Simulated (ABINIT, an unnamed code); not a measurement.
## A GW chain in ABINIT: NaHO (P4/nmm)

Aim: the G0W0 gap of NaHO (P4/nmm) on LDA, step by step.

Program: ABINIT 10.8.3. Level of theory: LDA and many-body steps on it, plane waves. Results are calculated unless marked as measured.

### 1. The starting structure

The structure is tetragonal, space group P4/nmm (No. 129). The conventional cell has a = 4.410 Å, b = 4.410 Å, c = 3.215 Å, α = 90.00°, β = 90.00°, γ = 90.00°. Nearest to Na lie 4 O at 2.33 Å. Nearest to H lie 1 O at 0.97 Å. Nearest to O lie 2 H at 0.97 to 2.25 Å and 4 Na at 2.33 Å. Farther neighbours and most contacts between anions are not listed.

The cell and positions are those that the Materials Project relaxed with its own functionals (PBE, PBE+U or r2SCAN), kept fixed.

### 2. Ground state

This step: ABINIT 10.8.3; DFT, LDA, plane waves, norm-conserving pseudopotentials.

The ground-state density comes first.

The input, run.abi:

```
acell 3*1.0 Angstrom
rprim 
  4.410346716200 0.000000000000 0.000000000000
  0.000000000000 4.410346716200 0.000000000000
  0.000000000000 0.000000000000 3.215392708200
ntypat 3
znucl 11 1 8
natom 6
typat 1 1 2 2 3 3
xred 
  0.000000000000 0.000000000000 0.000000000000
  0.500000000000 0.500000000000 0.000000000000
  0.000000000000 0.500000000000 0.535675870000
  0.500000000000 0.000000000000 0.464324130000
  0.000000000000 0.500000000000 0.235235840000
  0.500000000000 0.000000000000 0.764764160000
pp_dirpath "pseudos"
pseudos "Na.upf, H.upf, O.upf"
ecut 38
ngkpt 6 6 6
nshiftk 1
shiftk 0 0 0
kptopt 1
chksymbreak 0
nband 23
occopt 1
tolvrs 1e-10
nstep 60
prtwf 0
optforces 0
optstress 0
indata_prefix "in"
outdata_prefix "out"
tmpdata_prefix "tmp"
```

The run is started by

```bash
> OMP_NUM_THREADS=1 mpirun -n 4 abinit run.abi > log
```

Numbers of over 12 decimals in the logs are rounded to 6 here.

Output:

```text
.Version 10.8.3 of ABINIT. v10.8.2 released Aug 2026.

 Symmetries : space group P4/n m m (#129); Bravais tP (primitive tetrag.)
================================================================================
 Values of the parameters that define the memory need of the present run
     intxc =       0    ionmov =       0      iscf =       7    lmnmax =       5
     lnmax =       5     mgfft =      48  mpssoang =       3    mqgrid =    3001
     natom =       6  nloc_mem =       1    nspden =       1   nspinor =       1
    nsppol =       1      nsym =      16    n1xccc =    2501    ntypat =       3
    occopt =       1   xclevel =       1
-    mband =          23        mffmem =           1         mkmem =          10
       mpw =        4757          nfft =       82944          nkpt =          40
================================================================================
  Rough estimation (10% accuracy) of disk space for files :
================================================================================

--------------------------------------------------------------------------------
------------- Echo of variables that govern the present computation ------------
--------------------------------------------------------------------------------
 -outvars: echo values of preprocessed input variables --------
            acell      1.8897261259E+00  1.8897261259E+00  1.8897261259E+00 Bohr

      chksymbreak           0
             ecut      3.80000000E+01 Hartree
-          fftalg         312

              ixc       -1012
              kpt      0.00000000E+00  0.00000000E+00  0.00000000E+00
                       1.66666667E-01  0.00000000E+00  0.00000000E+00
                       3.33333333E-01  0.00000000E+00  0.00000000E+00
                       5.00000000E-01  0.00000000E+00  0.00000000E+00
                       1.66666667E-01  1.66666667E-01  0.00000000E+00
                       3.33333333E-01  1.66666667E-01  0.00000000E+00
                       5.00000000E-01  1.66666667E-01  0.00000000E+00
                       3.33333333E-01  3.33333333E-01  0.00000000E+00
                       5.00000000E-01  3.33333333E-01  0.00000000E+00
   [... 29 further rows ...]
                       5.00000000E-01  3.33333333E-01  5.00000000E-01
                       5.00000000E-01  5.00000000E-01  5.00000000E-01
         kptrlatt        6    0    0      0    6    0      0    0    6
          kptrlen      3.64572696E+01
P           mkmem          10
            natom           6
            nband          23
            ngfft          48      48      36
             nkpt          40
            nstep          60
             nsym          16
           ntypat           3
              occ      2.000000  2.000000  2.000000  2.000000  2.000000  2.000000
                       2.000000  2.000000  2.000000  2.000000  2.000000  2.000000
                       2.000000  2.000000  2.000000  2.000000  0.000000  0.000000
                       0.000000  0.000000  0.000000  0.000000  0.000000
        optforces           0
        optstress           0
            prtwf           0
            rprim      4.4103467162E+00  0.0000000000E+00  0.0000000000E+00
[...]
spgroup         129

           tolvrs      1.00000000E-10

             xred      0.0000000000E+00  0.0000000000E+00  0.0000000000E+00
[...]
znucl       11.00000    1.00000    8.00000

================================================================================

 chkinp: Checking input parameters for consistency.

================================================================================
== DATASET  1 ==================================================================
-   mpi_nproc: 4, omp_nthreads: 1 (-1 if OMP is not activated)

--- !DatasetInfo
iteration_state: {dtset: 1, }
dimensions: {natom: 6, nkpt: 40, mband: 23, nsppol: 1, nspinor: 1, nspden: 1, mpw: 4757, }
cutoff_energies: {ecut:  38.0, pawecutdg:  -1.0, }
electrons: {nelect:   3.20000000E+01, charge:   0.00000000E+00, occopt:   1.00000000E+00, tsmear:   1.00000000E-02, }

 Real(R)+Recip(G) space primitive vectors, cartesian coordinates (Bohr,Bohr^-1):
 R(1)=  8.3343474  0.0000000  0.0000000  G(1)=  0.1199854  0.0000000  0.0000000
 R(2)=  0.0000000  8.3343474  0.0000000  G(2)=  0.0000000  0.1199854  0.0000000
 R(3)=  0.0000000  0.0000000  6.0762116  G(3)=  0.0000000  0.0000000  0.1645762
 Unit cell volume ucvol=  4.2206184E+02 bohr^3
 Angles (23,13,12)=  9.00000000E+01  9.00000000E+01  9.00000000E+01 degrees

 getcut: wavevector=  0.0000  0.0000  0.0000  ngfft=  48  48  36
         ecut(hartree)=     38.000   => boxcut(ratio)=   2.07545

--- Pseudopotential description ------------------------------------------------
- Na Generated using ONCVPSP code by D. R. Hamann
- 11.00000   9.00000  180309                  znucl, zion, pspdat
12 -1012 1 -1 1968                            pspcod,pspxc,lmax,lloc,mmax
     nproj     2     2     0
  pspatm : epsatm=    9.37365322
         --- l  ekb(1:nproj) -->
[...]
pspatm: atomic psp has been read  and splines computed

- H Generated using ONCVPSP code by D. R. Hamann
-  1.00000   1.00000  180309                  znucl, zion, pspdat
12 -1012 1 -1 1180                            pspcod,pspxc,lmax,lloc,mmax
     nproj     2     1     0
  pspatm : epsatm=    0.35439867
         --- l  ekb(1:nproj) -->
[...]
1   -0.275071
 pspatm: atomic psp has been read  and splines computed

- O Generated using ONCVPSP code by D. R. Hamann
-  8.00000   6.00000  201201                  znucl, zion, pspdat
12 -1012 2 -1 926                             pspcod,pspxc,lmax,lloc,mmax
     nproj     2     2     1
  pspatm : epsatm=    6.27558587
         --- l  ekb(1:nproj) -->
[...]
2   -1.033686
 pspatm: atomic psp has been read  and splines computed

   1.02423282E+03                                ecore*ucvol(ha*bohr**3)
--------------------------------------------------------------------------------

_setup2: Arith. and geom. avg. npw (full set) are    4722.764    4722.748

================================================================================

--- !BeginCycle
iteration_state: {dtset: 1, }
solver: {iscf: 7, nstep: 60, nline: 4, wfoptalg: 0, }
tolerances: {tolvrs: 1.00E-10, }

     iter   Etot(hartree)      deltaE(h)  residm     vres2
 ETOT  1  -125.19506321610    -1.252E+02 8.089E-02 9.773E+02
 ETOT  2  -125.12717518746     6.789E-02 3.785E-03 1.059E+03
 ETOT  3  -125.51607576536    -3.889E-01 5.244E-03 3.274E+01
 ETOT  4  -125.52469024689    -8.614E-03 1.774E-04 1.087E+00
 ETOT  5  -125.52499882090    -3.086E-04 9.002E-05 2.225E-02
 ETOT  6  -125.52500598771    -7.167E-06 2.746E-05 3.467E-03
 ETOT  7  -125.52500677368    -7.860E-07 6.237E-05 1.950E-05
 ETOT  8  -125.52500677662    -2.948E-09 1.981E-05 1.692E-06
 ETOT  9  -125.52500677710    -4.719E-10 4.312E-05 5.109E-08
 ETOT 10  -125.52500677711    -1.087E-11 1.345E-05 6.037E-10
 ETOT 11  -125.52500677711     3.695E-13 2.831E-05 4.761E-11

 At SCF step   11       vres2   =  4.76E-11 < tolvrs=  1.00E-10 =>converged.

--- !ResultsGS
iteration_state: {dtset: 1, }
comment   : Summary of ground state results
lattice_vectors:
- [  8.3343474,   0.0000000,   0.0000000, ]
- [  0.0000000,   8.3343474,   0.0000000, ]
- [  0.0000000,   0.0000000,   6.0762116, ]
lattice_lengths: [   8.33435,    8.33435,    6.07621, ]
lattice_angles: [ 90.000,  90.000,  90.000, ] # degrees, (23, 13, 12)
lattice_volume:   4.2206184E+02
convergence: {deltae:  3.695E-13, res2:  4.761E-11, residm:  2.831E-05, diffor:  0.000E+00, }
etotal    :  -1.25525007E+02
entropy   :   0.00000000E+00
fermie    :  -2.23182530E-02
cartesian_stress_tensor: null
pressure_GPa: null
xred      :
- [  0.0000E+00,   0.0000E+00,   0.0000E+00, Na]
- [  5.0000E-01,   5.0000E-01,   0.0000E+00, Na]
- [  0.0000E+00,   5.0000E-01,   5.3568E-01,  H]
- [  5.0000E-01,   0.0000E+00,   4.6432E-01,  H]
- [  0.0000E+00,   5.0000E-01,   2.3524E-01,  O]
- [  5.0000E-01,   0.0000E+00,   7.6476E-01,  O]
cartesian_forces: null
force_length_stats: {min: null, max: null, mean: null, }

 Integrated electronic density in atomic spheres:
 ------------------------------------------------
 Atom  Sphere_radius  Integrated_density
[...]
================================================================================

 ----iterations are completed or convergence reached----

 Mean square residual over all n,k,spin=   33.656E-09; max=  28.308E-06
 reduced coordinates (array xred) for    6 atoms
[...]
0.500000000000      0.500000000000      0.000000000000
       0.000000000000      0.500000000000      0.535675870000
       0.500000000000      0.000000000000      0.464324130000
       0.000000000000      0.500000000000      0.235235840000
       0.500000000000      0.000000000000      0.764764160000
 rms dE/dt=  0.0000E+00; max dE/dt=  0.0000E+00; dE/dt below (all hartree)
    1       0.000000000000      0.000000000000      0.000000000000
    2       0.000000000000      0.000000000000      0.000000000000
    3       0.000000000000      0.000000000000      0.000000000000
    4       0.000000000000      0.000000000000      0.000000000000
    5       0.000000000000      0.000000000000      0.000000000000
    6       0.000000000000      0.000000000000      0.000000000000

 cartesian coordinates (angstrom) at end:
    1      0.000000     0.000000     0.000000
    2      2.205173     2.205173     0.000000
    3      0.000000     2.205173     1.722408
    4      2.205173     0.000000     1.492984
    5      0.000000     2.205173     0.756376
    6      2.205173     0.000000     2.459017
 length scales=  1.889726125908  1.889726125908  1.889726125908 bohr
              =  1.000000000000  1.000000000000  1.000000000000 angstroms
 prteigrs : about to open file out_EIG
 Fermi (or HOMO) energy (hartree) =  -0.02232   Average Vxc (hartree)=  -0.34635
 Eigenvalues (hartree) for nkpt=  40  k points:
 kpt#   1, nband= 23, wtk=  0.00463, kpt=  0.0000  0.0000  0.0000 (reduced coord)
  -1.79506   -1.79444   -0.78697   -0.78647   -0.78647   -0.78572   -0.78240   -0.78240
  -0.63984   -0.62653   -0.14476   -0.13445   -0.06807   -0.06807   -0.02403   -0.02403
   0.09507    0.24510    0.28894    0.40403    0.40403    0.40726    0.42807
 prteigrs : prtvol=0 or 1, do not print more k-points.

--- !EnergyTerms
iteration_state     : {dtset: 1, }
comment             : Components of total free energy in Hartree
kinetic             :  7.89289712748262E+01
hartree             :  4.35666350576272E+01
xc                  : -2.23692993670218E+01
Ewald energy        : -6.96910943523359E+01
psp_core            :  2.42673635685590E+00
local_psp           : -1.23055741859498E+02
non_local_psp       : -3.53312138875610E+01
total_energy        : -1.25525006777107E+02
total_energy_eV     : -3.41570944294125E+03
band_energy         : -2.01915962606386E+01

== END DATASET(S) ==============================================================
================================================================================

 -outvars: echo values of variables after computation  --------
           etotal     -1.2552500678E+02
            nband          23
             nkpt          40
          spgroup         129
 [... the other variables as echoed above ...]

 Calculation completed.
```

It took 27 s on 4 MPI ranks of Intel Xeon 6975P-C (Granite Rapids), shared host; peak memory 0.4 GiB.

This step gave:

```yaml
total_energy: -3415.7094 eV
gap: 3.194 eV
k_of_the_valence_top: 0.5, 0.5, 0
k_of_the_conduction_bottom: 0, 0, 0
least_direct_gap: 3.241 eV
```

The gap is indirect, with the least direct gap 0.05 eV higher.

[end of part 1 of 3]

[Paths, hosts, dates, memory and timing lines, banners, echoed tables and standing remarks are left out of the program output.]

[Logs are printed without paths, hosts, clocks, repeated set-up lines and the standing remarks that a program may print on its own settings, such as how far it seeks lower states.]

[Runs of the session that timed out or met a known fault of the program may be left out.]

[Hosts, paths, dates, database ids (printed as entryN), source tags and the programs' standing remarks are cut or masked in the printed files.]

[G0W0 gaps are taken among the corrected bands and points alone; a level outside them can change the order at an edge.]

[Where the unnamed code stands beside ABINIT at settings called matched, ABINIT's density can come from a denser mesh and the files from another edition; pairs whose starting gaps differed by over 0.03 eV were left out, so agreement reads better than it is.]
